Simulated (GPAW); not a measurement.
Planning a run of GPAW 26.7.0 on BaO (Fm-3m). The input:

```python
import json
import numpy as np
from gpaw.mpi import world
from gpaw.response.g0w0 import G0W0

gw = G0W0('full.gpw',
    filename='gw',
    kpts=[0, 5],
    bands=(6, 10),
    ecut=250.0,
    integrate_gamma='WS',
    ppa=True,
    ecut_extrapolation=True)
gw.calculate()
res = {mode: {k: v for k, v in r.items() if k != 'sigma_eskwn'}
       for mode, r in gw.all_results.items()}

if world.rank == 0:
    with open('result.json', 'w') as f:
        json.dump(res, f, default=lambda x: x.tolist())
```

The database entry behind the starting cell differs from later determinations by our own check (about 0.7 % short), so it need not match the best structure at ambient conditions.

```sh
mpirun -n 4 gpaw python run.py
```

The stored states that it reads are on a 4×4×4 mesh. Symmetry: Fm-3m, No. 225, cubic system. Conventional cell: a = 5.500 Å, b = 5.500 Å, c = 5.500 Å, α = 90.00°, β = 90.00°, γ = 90.00°. Ba has 6 O at 2.75 Å nearest. Nearest to O lie 6 Ba at 2.75 Å. Farther neighbours and most contacts between anions are not listed.

Q: Estimate wall time and host memory on 4 MPI ranks of Arm Neoverse V2, shared host.

It took 7.1 min; on shared hardware allow 3.5 min to 14 min. Peak host memory was 1.6 GiB.

The screening grows as filled bands × empty bands × pairs of k points, times the square of the screening basis for the matrix.

[Paths, hosts, dates, memory and timing lines, banners, echoed tables and standing remarks are left out of the program output.]

[Logs are printed without paths, hosts, clocks, repeated set-up lines and the standing remarks that a program may print on its own settings, such as how far it seeks lower states.]

[Runs of the session that timed out or met a known fault of the program may be left out.]

[Hosts, paths, dates, database ids (printed as entryN), source tags and the programs' standing remarks are cut or masked in the printed files.]
